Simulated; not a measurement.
# Collinear magnetic orders of MnAu2

Wanted: the moments of MnAu2 and the energy of each order that was tried.

Method: PBE; plane-wave spin-polarised DFT, collinear, PAW, self-consistent single point; PAW set soft_1.

Report form: the programs' logs are mostly left out.

**1. The structure**

Symmetry: I4/mmm, No. 139, tetragonal system. The conventional cell has a = 3.388 Å, b = 3.388 Å, c = 8.755 Å, α = 90.00°, β = 90.00°, γ = 90.00°. Mn has 10 Au at 2.78 to 2.97 Å nearest. Nearest to Au lie 5 Mn at 2.78 to 2.97 Å and 5 Au at 2.81 to 2.86 Å. Farther neighbours are not listed.

As a file:

```cif
data_structure
_symmetry_space_group_name_H-M 'P 1'
_symmetry_Int_Tables_number 1
_cell_length_a 4.9904
_cell_length_b 4.9904
_cell_length_c 4.9904
_cell_angle_alpha 140.310
_cell_angle_beta 140.310
_cell_angle_gamma 57.383
_cell_volume 50.26
loop_
_atom_site_label
_atom_site_type_symbol
_atom_site_fract_x
_atom_site_fract_y
_atom_site_fract_z
_atom_site_occupancy
Mn1 Mn 0.00000 0.00000 0.00000 1
Au2 Au 0.66033 0.66033 0.00000 1
Au3 Au 0.33967 0.33967 0.00000 1
```

**2. Run 1 (ferro +)**

A self-consistent run from these starting moments shows which magnetic state they lead to.

All moments start parallel, the simplest order.

File input.yaml:

```yaml
crystal:
  lattice:
    - [-1.6941179184, 1.6941179184, 4.3776572986]
    - [1.6941179184, -1.6941179184, 4.3776572986]
    - [1.6941179184, 1.6941179184, -4.3776572986]
  atoms:
    - { symbol: Mn, position: [0.0, 0.0, 0.0], spin: 3.5 }
    - { symbol: Au, position: [0.66032778, 0.66032778, 0.0] }
    - { symbol: Au, position: [0.33967222, 0.33967222, 0.0] }
magnetization:
  spin_polarized: true
kpoints:
  mp_grid: { grid: [12, 12, 12] }
hamiltonian:
  xc: pbe
  pseudopotentials: { kind: paw, paw: { folder: soft_1 } }
scf:
  occupations: { method: fermi_dirac, width: 0.05 }
  lower_state_search: "off"
checkpoint:
  write: ground.run
  compress: false
  write_wavefunctions: false
  write_every: 100000
```

On the command line:

```console
dft run input.yaml --threads 4 --pin off --max-ram 8192MiB --backend cpu --events-out ev --progress --plain --runs-dir out
```

Wall time 7 s (4 threads of AMD EPYC 9R14 (Zen 4), shared host); peak memory 0.66 GiB.

Site moment by atom:

```csv
atom,site moment (μB)
Mn1,3.89
Au2,0.05
Au3,0.05
```

The run ends ferromagnetic, with moments up to 3.89 μB.

**3. Start 2: antiferro q=(1/2,1/2,1/2) +−**

Wavevectors q are in fractions of the reciprocal vectors of the first cell as typed.

Opposed moments come next; the k mesh has the same density, so that energies compare.

This order needs a doubled cell of 6 atoms.

input.yaml, the sections that differ from step 2:

```yaml
crystal:
  lattice:
    - [-3.3882358368, 3.3882358368, 8.7553145972]
    - [0.0, 0.0, 8.7553145972]
    - [0.0, 3.3882358368, 0.0]
  atoms:
    - { symbol: Mn, position: [0.0, 0.0, 0.0], spin: 3.5 }
    - { symbol: Mn, position: [0.5, 0.0, 0.0], spin: -3.5 }
    - { symbol: Au, position: [0.0, 0.66032778, 0.0] }
    - { symbol: Au, position: [0.5, 0.66032778, 0.0] }
    - { symbol: Au, position: [0.0, 0.33967222, 0.0] }
    - { symbol: Au, position: [0.5, 0.33967222, 0.0] }
kpoints:
  mp_grid: { grid: [6, 12, 12] }
# magnetization, hamiltonian, scf, checkpoint: as in step 2
```

Wall time 6.5 s (4 threads); peak memory 1 GiB; 24 s of CPU time.

Site moment by atom:

```csv
atom,site moment (μB)
Mn1,3.97
Mn2,-3.97
Au3,-0.06
Au4,0.06
Au5,-0.06
Au6,0.06
```

The run ends antiferromagnetic, with moments up to 3.97 μB, 28.8 meV an atom above the first run in free energy.

**4. Order 3, typed as antiferro q=(0,1/2,0) +−**

The density is converged from the given moments; the state reached depends on that start.

This order needs a doubled cell of 6 atoms.

This run holds the same structure in another cell (a 9.981 → 4.990 Å, b 8.755 → 9.981 Å, c 3.388 → 4.990 Å, α 90.0 → 140.3°, β 70.2 → 140.3°, γ 28.7 → 57.4°).

input.yaml, the sections that differ from step 3:

```yaml
crystal:
  lattice:
    - [-1.6941179184, 1.6941179184, 4.3776572986]
    - [3.3882358368, -3.3882358368, 8.7553145972]
    - [1.6941179184, 1.6941179184, -4.3776572986]
  atoms:
    - { symbol: Mn, position: [0.0, 0.0, 0.0], spin: 3.5 }
    - { symbol: Mn, position: [0.0, 0.5, 0.0], spin: -3.5 }
    - { symbol: Au, position: [0.66032778, 0.33016389, 0.0] }
    - { symbol: Au, position: [0.66032778, 0.83016389, 0.0] }
    - { symbol: Au, position: [0.33967222, 0.16983611, 0.0] }
    - { symbol: Au, position: [0.33967222, 0.66983611, 0.0] }
kpoints:
  mp_grid: { grid: [12, 6, 12] }
# magnetization, hamiltonian, scf, checkpoint: as in step 3
```

Wall time 16 s (4 threads); peak memory 1.8 GiB; 60 s of CPU time.

Site moment by atom:

| atom | site moment (μB) |
| --- | --- |
| Mn1 | 3.93 |
| Mn2 | -3.93 |
| Au3 | -0.02 |
| Au4 | 0.02 |
| Au5 | 0.02 |
| Au6 | -0.02 |

The run ends antiferromagnetic, with moments up to 3.93 μB, 46.5 meV an atom above the first run in free energy.

**5. Run 4 (antiferro q=(0,0,1/2) +−)**

The cell is doubled to 6 atoms to hold this order.

This run holds the same structure in another cell (b 9.981 → 4.990 Å, c 4.990 → 9.981 Å).

input.yaml, the sections that differ from step 4:

```yaml
crystal:
  lattice:
    - [-1.6941179184, 1.6941179184, 4.3776572986]
    - [1.6941179184, -1.6941179184, 4.3776572986]
    - [3.3882358368, 3.3882358368, -8.7553145972]
  atoms:
    - { symbol: Mn, position: [0.0, 0.0, 0.0], spin: 3.5 }
    - { symbol: Mn, position: [0.0, 0.0, 0.5], spin: -3.5 }
    - { symbol: Au, position: [0.66032778, 0.66032778, 0.0] }
    - { symbol: Au, position: [0.66032778, 0.66032778, 0.5] }
    - { symbol: Au, position: [0.33967222, 0.33967222, 0.0] }
    - { symbol: Au, position: [0.33967222, 0.33967222, 0.5] }
kpoints:
  mp_grid: { grid: [12, 12, 6] }
# magnetization, hamiltonian, scf, checkpoint: as in step 4
```

Elapsed: 9.7 s, on 4 threads; peak memory 1.3 GiB.

The run ends antiferromagnetic, with moments up to 3.95 μB, 56.5 meV an atom above the first run in free energy.

**6. Energies of the orders**

Lowest of the starts tried; no proof of the ground state. Ranking, by row:

| typed order | final state | order kept | energy over the lowest (meV an atom) | energy (meV a magnetic atom) | largest moment (μB) | net moment (μB a cell) | atoms |
| --- | --- | --- | --- | --- | --- | --- | --- |
| ferro + | ferromagnetic | yes | 0 | 0 | 3.891 | 4.024 | 3 |
| antiferro q=(1/2,1/2,1/2) +- | antiferromagnetic | yes | 28.82 | 86.47 | 3.971 | 0 | 6 |
| antiferro q=(0,1/2,0) +- | antiferromagnetic | yes | 46.51 | 139.5 | 3.935 | 0 | 6 |
| antiferro q=(0,0,1/2) +- | antiferromagnetic | yes | 56.49 | 169.5 | 3.948 | 0 | 6 |

**7. Against a Heisenberg model**

Couplings from a run on the lowest state (constrained moments), for some of the shells:

```csv
pair,distance (Å),mean J (meV),range within the shell (meV)
Mn–Mn,3.39,10.3,0
Mn–Mn,4.79,2.43,0
Mn–Mn,4.99,5.54,0
Mn–Mn,6.78,-0.573,0
Mn–Mn,6.92,0.666,0
Mn–Mn,7.58,-0.128,0
Mn–Mn,8.42,-1.63,0
Mn–Mn,8.76,-1.48,0
```

With E = −Σ J e·e over ordered pairs, summed pair by pair out to 11.07 Å, the orders cost (meV a magnetic atom):

```
                 typed order  self-consistent  from the couplings
                     ferro +              0.0                 0.0
antiferro q=(1/2,1/2,1/2) +-             86.5                85.2
    antiferro q=(0,1/2,0) +-            139.5               102.7
    antiferro q=(0,0,1/2) +-            169.5               126.9
```

**8. Outcome**

```
lowest state found                : ferromagnetic (typed ferro +)
largest site moment in that state : 3.89 μB
net moment a cell in that state   : 4.02 μB
next state                        : antiferromagnetic, 86.5 meV a magnetic atom higher
```

Of the runs that finished, the ferromagnetic state from the start «ferro +» lies lowest, with moments up to 3.89 μB, 86 meV a magnetic atom below the next, an antiferromagnetic state. The moments on Mn change by no more than 2 % between the orders, so they keep their size. The couplings rank the orders as the self-consistent runs do; the largest miss is 42.6 meV, on an order at 169 meV.

Caveats: Only free energies at a smearing of 0.05 eV are compared; with states at the Fermi level the differences shift at zero width. Only the starts of this study were tried; further patterns, canted and longer-period orders are not in the ranking. The cell is a computed entry of a database, at its computed volume; whether it is the phase that this substance takes at low temperature was not checked, so the results belong to this structure alone. The program's own search for lower states was off in the run that this rests on.

[Logs and program files are shortened in this print: banners, set-up blocks, solver, clock and traceback lines can be left out without a mark of their own.]

[Logs are printed without paths, hosts, clocks, repeated set-up lines and the standing remarks that a program may print on its own settings, such as how far it seeks lower states.]

[Hosts, paths, dates, database ids (printed as entryN), source tags and the programs' standing remarks are cut or masked in the printed files.]

[Where a cell is said to come from a database of computed structures, the database is the Materials Project.]
